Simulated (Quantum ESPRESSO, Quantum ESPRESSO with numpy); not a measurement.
# K2Se: deformation potentials from strained cells, part 2 of 2

What does a small strain do to the gap and valleys of K2Se? The cell was relaxed beforehand at this level; its volume lies 10.2 % under that of the starting entry.

Quantum ESPRESSO 7.5; DFT LDA, scalar-relativistic, plane waves, GBRV ultrasoft pseudopotentials.

So far. Step 6 (Ground state of the strained cell: uniform, -1 %): The run ends at a pressure of 0.30 GPa. Step 8 (Ground state of the strained cell: along z, +1 %): The run ends at a pressure of -0.62 GPa.

## (10) Ground state of the strained cell: along z, -1 %

The opposite sign, so that central differences cancel the even orders.

The cell differs from the one that the last finished run ended in (a 5.264 → 5.211 Å, b 5.264 → 5.211 Å, α 60.2 → 59.8°, β 60.2 → 59.8°, γ 59.7 → 60.3°).

File scf.in:

```
 &control
    calculation='scf',
    prefix='x',
    outdir='./tmp',
    pseudo_dir='./pseudo',
    tprnfor=.true.,
    tstress=.true.,
 /
 &system
    ibrav=0,
    nat=3,
    ntyp=2,
    ecutwfc=40.0,
    ecutrho=240.0,
    occupations='fixed',
    nbnd=14,
 /
 &electrons
    conv_thr=1.0d-10,
    mixing_beta=0.7,
    electron_maxstep=100,
 /
ATOMIC_SPECIES
 K      39.0983  K.upf
 Se     78.9710  Se.upf
CELL_PARAMETERS angstrom
     0.000000000    3.703401391    3.666367377
     3.703401391    0.000000000    3.666367377
     3.703401391    3.703401391    0.000000000
ATOMIC_POSITIONS crystal
 K      0.250000000   0.250000000   0.250000000
 K      0.750000000   0.750000000   0.750000000
 Se     0.000000000   0.000000000   0.000000000
K_POINTS automatic
 4 4 4 0 0 0
```

Started as:

```console
OMP_NUM_THREADS=1 mpirun -n 4 pw.x -nk 4 -in scf.in > scf.out
```

What it wrote:

```text
[banner, memory and clock lines left out]
Program PWSCF v.7.5

     Message from routine setup:
     using ibrav=0 with symmetry is DISCOURAGED, use correct ibrav instead

     G-vector sticks info

     bravais-lattice index     =            0
     lattice parameter (alat)  =       9.8479  a.u.
     unit-cell volume          =     678.6786 (a.u.)^3
     number of atoms/cell      =            3
     number of atomic types    =            2
     number of electrons       =        24.00
[...]
atom    3 type  2   force =     0.00000000    0.00000000   -0.00000000

     Total force =     0.000000     Total SCF correction =     0.000000

     Computing stress (Cartesian axis) and pressure

          total   stress  (Ry/bohr**3)                   (kbar)     P=       -1.87
[...]
0.00000000  -0.00001735  -0.00000000            0.00       -2.55       -0.00
  -0.00000000  -0.00000000  -0.00000338           -0.00       -0.00       -0.50

     XML data file, charge density, pseudopotentials, collected wavefunctions
[key lines of the parts left out:]
!    total energy              =    -157.36188881 Ry
convergence has been achieved in  23 iterations
```

Wall time 9.9 s (4 MPI ranks of Arm Neoverse V2, shared host); peak memory 0.22 GiB; 39 s of CPU time.

The run ends at a pressure of -0.19 GPa.

## (11) Strained cell: along z, -1 %

File bands.in:

```
 &control
  verbosity = 'high'
    calculation='bands',
    prefix='x',
    outdir='./tmp',
    pseudo_dir='./pseudo',
 /
 &system
  nbnd = 19
    ibrav=0,
    nat=3,
    ntyp=2,
    ecutwfc=40.0,
    ecutrho=240.0,
    occupations='fixed',
 /
 &electrons
  diago_full_acc = .true.
  diago_thr_init = 1.0d-9
    conv_thr=1.0d-10,
    mixing_beta=0.7,
    electron_maxstep=100,
 /
ATOMIC_SPECIES
 K      39.0983  K.upf
 Se     78.9710  Se.upf
CELL_PARAMETERS angstrom
     0.000000000    3.703401391    3.666367377
     3.703401391    0.000000000    3.666367377
     3.703401391    3.703401391    0.000000000
ATOMIC_POSITIONS crystal
 K      0.250000000   0.250000000   0.250000000
 K      0.750000000   0.750000000   0.750000000
 Se     0.000000000   0.000000000   0.000000000
K_POINTS crystal
 4
   0.000000000  0.000000000  0.000000000 1
   0.000000000  0.500000000  0.500000000 1
   0.500000000  0.000000000  0.500000000 1
   0.500000000  0.500000000  0.000000000 1
```

Started as:

```console
OMP_NUM_THREADS=1 mpirun -n 4 pw.x -nk 4 -in bands.in > bands.out
```

What it wrote:

```text
[banner, memory and clock lines left out]
Program PWSCF v.7.5

     Atomic positions and unit cell read from directory:
     ./tmp/x.save/

     Message from routine setup:
     using ibrav=0 with symmetry is DISCOURAGED, use correct ibrav instead

     G-vector sticks info

     bravais-lattice index     =            0
     lattice parameter (alat)  =       9.8479  a.u.
     unit-cell volume          =     678.6786 (a.u.)^3
     number of atoms/cell      =            3
     number of atomic types    =            2
     number of electrons       =        24.00
[...]
10.3141  10.4416  10.9319

          k = 0.7036 0.0000 0.0000 (  2902 PWs)   bands (ev):

   -25.9642 -25.9306 -10.0959  -9.8965  -9.8711  -9.5030  -9.4940  -9.4656
[...]
10.1439  10.2330  10.5274

          k = 0.0000 0.7036 0.0000 (  2902 PWs)   bands (ev):

[...]
10.1439  10.2330  10.5274

          k = 0.0000 0.0000 0.7107 (  2914 PWs)   bands (ev):

   -25.9606 -25.9341 -10.1115  -9.8773  -9.8773  -9.4991  -9.4991  -9.4611
    -7.0377   1.8789   2.8073   2.8073   6.0002   7.7233   9.1379   9.8078
    10.1209  10.1209  10.5969

     XML data file, pseudopotentials, collected wavefunctions
```

The job ended after 2.9 s (4 MPI ranks; peak memory 0.22 GiB; 11 s of CPU time).

From the highest filled level of the list; bands 1 to 12 are filled. Levels at the listed points:

```tsv
k1	k2	k3	band 10 (eV)	band 11 (eV)	band 12 (eV)	band 13 (eV)	band 14 (eV)	band 15 (eV)
0	0	0	-0.2727	-0.2727	-0.2616	2.122	5.118	5.16
0	0.5	0.5	-0.9624	-0.006	0	3.154	4.929	6.285
0.5	0	0.5	-0.9624	-0.006	0	3.154	4.929	6.285
0.5	0.5	0	-0.9465	-0.018	-0.018	3.175	4.898	6.312
```

## (12) Ground state of the strained cell: shear along [111], +1 %

A shear along [111] gives the trigonal potential and C44. The ions follow it, since the sublattices can shift against each other.

The cell differs from the one that the last finished run ended in (a 5.211 → 5.290 Å, b 5.211 → 5.290 Å, c 5.237 → 5.290 Å, α 59.8 → 58.7°, β 59.8 → 58.7°, γ 60.3 → 58.7°).

File relax.in:

```
 &control
    calculation='relax',
    prefix='x',
    outdir='./tmp',
    pseudo_dir='./pseudo',
    tprnfor=.true.,
    tstress=.true.,
    forc_conv_thr=1.5d-04,
    etot_conv_thr=1.0d-06,
    nstep=40,
 /
 &system
    ibrav=0,
    nat=3,
    ntyp=2,
    ecutwfc=40.0,
    ecutrho=240.0,
    occupations='fixed',
    nbnd=14,
 /
 &electrons
    conv_thr=1.0d-10,
    mixing_beta=0.7,
    electron_maxstep=100,
 /
 &ions
 /
ATOMIC_SPECIES
 K      39.0983  K.upf
 Se     78.9710  Se.upf
CELL_PARAMETERS angstrom
     0.074068028    3.740435405    3.740435405
     3.740435405    0.074068028    3.740435405
     3.740435405    3.740435405    0.074068028
ATOMIC_POSITIONS crystal
 K      0.250000000   0.250000000   0.250000000
 K      0.750000000   0.750000000   0.750000000
 Se     0.000000000   0.000000000   0.000000000
K_POINTS automatic
 4 4 4 0 0 0
```

Started as:

```console
OMP_NUM_THREADS=1 mpirun -n 4 pw.x -nk 4 -in relax.in > relax.out
```

What it wrote:

```text
[banner, memory and clock lines left out]
Program PWSCF v.7.5

     Message from routine setup:
     using ibrav=0 with symmetry is DISCOURAGED, use correct ibrav instead

     G-vector sticks info

     bravais-lattice index     =            0
     lattice parameter (alat)  =       9.9972  a.u.
     unit-cell volume          =     685.3296 (a.u.)^3
     number of atoms/cell      =            3
     number of atomic types    =            2
     number of electrons       =        24.00
[...]
bfgs converged in   9 scf cycles and   8 bfgs steps
     (criteria: energy <  1.0E-06 Ry, force <  1.5E-04 Ry/Bohr)

     End of BFGS Geometry Optimization

     Final energy             =    -157.3619449300 Ry

     File ./tmp/x.bfgs deleted, as requested
Begin final coordinates

ATOMIC_POSITIONS (crystal)
[...]
K                0.7521031476        0.7521031476        0.7521031476
Se               0.0000000000       -0.0000000000        0.0000000000
End final coordinates

     XML data file, charge density, pseudopotentials, collected wavefunctions
[key lines of the parts left out:]
!    total energy              =    -157.36194493 Ry
convergence has been achieved in   2 iterations
```

Run time: 44 s. Hardware: 4 MPI ranks; peak memory 0.22 GiB; 2.9 min of CPU time.

The relaxation ends 0.5 meV an atom lower, with a largest force of 2.9e-5 eV/Å.

## (13) Strained cell: shear along [111], +1 %

bands.in: that of step 11 with these lines changed.

```diff
@@ -23,3 +23,3 @@
  /
-ATOMIC_SPECIES
+ ATOMIC_SPECIES
  K      39.0983  K.upf
@@ -27,8 +27,8 @@
 CELL_PARAMETERS angstrom
-     0.000000000    3.703401391    3.666367377
-     3.703401391    0.000000000    3.666367377
-     3.703401391    3.703401391    0.000000000
+     0.074068028    3.740435405    3.740435405
+     3.740435405    0.074068028    3.740435405
+     3.740435405    3.740435405    0.074068028
 ATOMIC_POSITIONS crystal
- K      0.250000000   0.250000000   0.250000000
- K      0.750000000   0.750000000   0.750000000
+ K      0.247896852   0.247896852   0.247896852
+ K      0.752103148   0.752103148   0.752103148
  Se     0.000000000   0.000000000   0.000000000
```

Started as:

```console
OMP_NUM_THREADS=1 mpirun -n 4 pw.x -nk 4 -in bands.in > bands.out
```

What it wrote:

```text
[banner, memory and clock lines left out]
Program PWSCF v.7.5

     Atomic positions and unit cell read from directory:
     ./tmp/x.save/

     Message from routine setup:
     using ibrav=0 with symmetry is DISCOURAGED, use correct ibrav instead

     G-vector sticks info

     bravais-lattice index     =            0
     lattice parameter (alat)  =       9.9972  a.u.
     unit-cell volume          =     685.3296 (a.u.)^3
     number of atoms/cell      =            3
     number of atomic types    =            2
     number of electrons       =        24.00
[...]
10.2862  10.2862  10.6681

          k = 0.7144-0.0071-0.0071 (  2934 PWs)   bands (ev):

   -26.0475 -26.0175 -10.1683  -9.9628  -9.9538  -9.5901  -9.5833  -9.5533
[...]
10.0605  10.0960  10.3888

          k =-0.0071 0.7144-0.0071 (  2934 PWs)   bands (ev):

[...]
10.0605  10.0960  10.3888

          k =-0.0071-0.0071 0.7144 (  2934 PWs)   bands (ev):

   -26.0475 -26.0175 -10.1683  -9.9628  -9.9538  -9.5901  -9.5833  -9.5533
    -7.1052   1.8130   2.7274   2.7694   5.9201   7.6587   9.0441   9.6226
    10.0605  10.0960  10.3888

     XML data file, pseudopotentials, collected wavefunctions
```

Elapsed: 3.6 s, on 4 MPI ranks; peak memory 0.22 GiB; 14 s of CPU time.

From the highest filled level of the list; bands 1 to 12 are filled. Levels at the listed points:

```tsv
k1	k2	k3	band 10 (eV)	band 11 (eV)	band 12 (eV)	band 13 (eV)	band 14 (eV)	band 15 (eV)
0	0	0	-0.3121	-0.2469	-0.2469	2.086	5.134	5.134
0	0.5	0.5	-0.9564	-0.0421	0	3.151	4.889	6.275
0.5	0	0.5	-0.9564	-0.0421	0	3.151	4.889	6.275
0.5	0.5	0	-0.9564	-0.0421	0	3.151	4.889	6.275
```

## (14) Ground state of the strained cell: shear along [111], -1 %

The same strain reversed: the difference of the two runs gives the linear term.

The cell differs from the one that the last finished run ended in (a 5.290 → 5.186 Å, b 5.290 → 5.186 Å, c 5.290 → 5.186 Å, α 58.7 → 61.3°, β 58.7 → 61.3°, γ 58.7 → 61.3°).

relax.in: that of step 12 with these lines changed.

```diff
@@ -31,5 +31,5 @@
 CELL_PARAMETERS angstrom
-     0.074068028    3.740435405    3.740435405
-     3.740435405    0.074068028    3.740435405
-     3.740435405    3.740435405    0.074068028
+    -0.074068028    3.666367377    3.666367377
+     3.666367377   -0.074068028    3.666367377
+     3.666367377    3.666367377   -0.074068028
 ATOMIC_POSITIONS crystal
```

Started as:

```console
OMP_NUM_THREADS=1 mpirun -n 4 pw.x -nk 4 -in relax.in > relax.out
```

What it wrote:

```text
[banner, memory and clock lines left out]
Program PWSCF v.7.5

     Message from routine setup:
     using ibrav=0 with symmetry is DISCOURAGED, use correct ibrav instead

     G-vector sticks info

     bravais-lattice index     =            0
     lattice parameter (alat)  =       9.7993  a.u.
     unit-cell volume          =     685.3269 (a.u.)^3
     number of atoms/cell      =            3
     number of atomic types    =            2
     number of electrons       =        24.00
[...]
bfgs converged in   9 scf cycles and   8 bfgs steps
     (criteria: energy <  1.0E-06 Ry, force <  1.5E-04 Ry/Bohr)

     End of BFGS Geometry Optimization

     Final energy             =    -157.3619396749 Ry

     File ./tmp/x.bfgs deleted, as requested
Begin final coordinates

ATOMIC_POSITIONS (crystal)
[...]
K                0.7474820889        0.7474820889        0.7474820889
Se               0.0000000000        0.0000000000       -0.0000000000
End final coordinates

     XML data file, charge density, pseudopotentials, collected wavefunctions
[key lines of the parts left out:]
!    total energy              =    -157.36193967 Ry
convergence has been achieved in   8 iterations
```

Run time: 37 s. Hardware: 4 MPI ranks; peak memory 0.22 GiB; 2.4 min of CPU time.

The relaxation ends 0.8 meV an atom lower, with a largest force of 4.6e-5 eV/Å.

## (15) Strained cell: shear along [111], -1 %

bands.in: that of step 13 with these lines changed.

```diff
@@ -27,8 +27,8 @@
 CELL_PARAMETERS angstrom
-     0.074068028    3.740435405    3.740435405
-     3.740435405    0.074068028    3.740435405
-     3.740435405    3.740435405    0.074068028
+    -0.074068028    3.666367377    3.666367377
+     3.666367377   -0.074068028    3.666367377
+     3.666367377    3.666367377   -0.074068028
 ATOMIC_POSITIONS crystal
- K      0.247896852   0.247896852   0.247896852
- K      0.752103148   0.752103148   0.752103148
+ K      0.252517911   0.252517911   0.252517911
+ K      0.747482089   0.747482089   0.747482089
  Se     0.000000000   0.000000000   0.000000000
```

Started as:

```console
OMP_NUM_THREADS=1 mpirun -n 4 pw.x -nk 4 -in bands.in > bands.out
```

What it wrote:

```text
[banner, memory and clock lines left out]
Program PWSCF v.7.5

     Atomic positions and unit cell read from directory:
     ./tmp/x.save/

     Message from routine setup:
     using ibrav=0 with symmetry is DISCOURAGED, use correct ibrav instead

     G-vector sticks info

     bravais-lattice index     =            0
     lattice parameter (alat)  =       9.7993  a.u.
     unit-cell volume          =     685.3269 (a.u.)^3
     number of atoms/cell      =            3
     number of atomic types    =            2
     number of electrons       =        24.00
[...]
10.2108  10.3385  10.7527

          k = 0.7002 0.0071 0.0071 (  2938 PWs)   bands (ev):

   -26.0478 -26.0178 -10.1687  -9.9640  -9.9532  -9.5911  -9.5830  -9.5534
[...]
10.0638  10.0959  10.3906

          k = 0.0071 0.7002 0.0071 (  2938 PWs)   bands (ev):

[...]
10.0638  10.0959  10.3906

          k = 0.0071 0.0071 0.7002 (  2938 PWs)   bands (ev):

   -26.0478 -26.0178 -10.1687  -9.9640  -9.9532  -9.5911  -9.5830  -9.5534
    -7.1053   1.8131   2.7265   2.7702   5.9202   7.6590   9.0435   9.6215
    10.0638  10.0959  10.3906

     XML data file, pseudopotentials, collected wavefunctions
```

The job ended after 2.9 s (4 MPI ranks; peak memory 0.22 GiB).

From the highest filled level of the list; bands 1 to 12 are filled. Levels at the listed points:

```tsv
k1	k2	k3	band 10 (eV)	band 11 (eV)	band 12 (eV)	band 13 (eV)	band 14 (eV)	band 15 (eV)
0	0	0	-0.2907	-0.2907	-0.2259	2.086	5.134	5.134
0	0.5	0.5	-0.9571	-0.0436	0	3.15	4.889	6.273
0.5	0	0.5	-0.9571	-0.0436	0	3.15	4.889	6.273
0.5	0.5	0	-0.9571	-0.0436	0	3.15	4.889	6.273
```

## (16) Deformation potentials

Levels of different cells share no zero. Differences between bands need none; single edges are taken against the potential at the nuclei and a deep semicore band.

This step: DFT LDA, scalar-relativistic, plane waves, GBRV ultrasoft pseudopotentials (Quantum ESPRESSO with numpy post-processing).

This step gave:

- bulk modulus: 21.8 GPa
- conduction volume potential: -0.594 eV, from the deepest semicore band
- valence volume potential: 1.453 eV, from the deepest semicore band
- C11: 35.2 GPa
- C12: 14.8 GPa
- C44: 8.8 GPa
- effective acoustic potentials: 0.59 eV, electrons, as the scattering model takes them: the volume part, with a shear part where a uniaxial potential or b and d were obtained; below cubic symmetry the r.m.s. over the strain directions that were run, each counted once
- volume deformation potential of the gap: -2.048 eV, dE_gap/dlnV
- pressure coefficient of the gap: 93.8 meV/GPa

Central differences at +-0.01; hydro per unit volume strain; trig: xy = yz = xz; mean over a degenerate set; potential at the nuclei: smooth potential under a Gaussian of 0.2 Å, mean over atoms; neither reference gives absolute potentials. Deformation, by row:

```tsv
strain	band	point	kx (Å⁻¹)	ky (Å⁻¹)	kz (Å⁻¹)	dE/d(strain), from the electrostatic potential at the nuclei (eV)	the same from the deepest semicore band (eV)	lowest branch less the mean (eV)	highest branch less the mean (eV)
hydro	conduction	Γ	0	0	0	-0.53	-0.594	-	-
hydro	valence	X	-0.848	0	0	1.517	1.453	0	0
zz	conduction	Γ	0	0	0	-0.528	-0.596	-	-
zz	valence	X	-0.848	0	0	1.015	0.948	-0.298	0.298
zz	valence	X	0	0	-0.848	2.524	2.457	0	0
trig	conduction	Γ	0	0	0	-0.02	-0.023	-	-
trig	valence	X	-0.848	0	0	-0.012	-0.015	-2.143	2.143
```

One per cent more volume, by uniform scaling, moves the gap of 2.11 eV by -20 meV.

## (17) Results

* bulk modulus: 21.8 GPa
* conduction volume potential: -0.594 eV, from the deepest semicore band
* valence volume potential: 1.453 eV, from the deepest semicore band
* C11: 35.2 GPa
* C12: 14.8 GPa
* C44: 8.8 GPa
* effective acoustic potentials: 0.59 eV, electrons, as the scattering model takes them: the volume part, with a shear part where a uniaxial potential or b and d were obtained; below cubic symmetry the r.m.s. over the strain directions that were run, each counted once
* volume deformation potential of the gap: -2.048 eV, dE_gap/dlnV
* pressure coefficient of the gap: 93.8 meV/GPa

The gap changes by -2.05 eV per unit of uniform volume strain, and by 94 meV per GPa of hydrostatic pressure. Uniform shrinking of the cell opens the gap. Differences between bands need no reference. Shifts of a single edge depend on the reference, and neither one used here is absolute. Spin–orbit coupling is left out, which can shift and split bands of the heavier elements.

[Launcher and loader lines and one remark on files are left out of these logs.]

[Logs are printed without paths, hosts, clocks, repeated set-up lines and the standing remarks that a program may print on its own settings, such as how far it seeks lower states.]

[Hosts, paths, dates, database ids (printed as entryN), source tags and the programs' standing remarks are cut or masked in the printed files.]
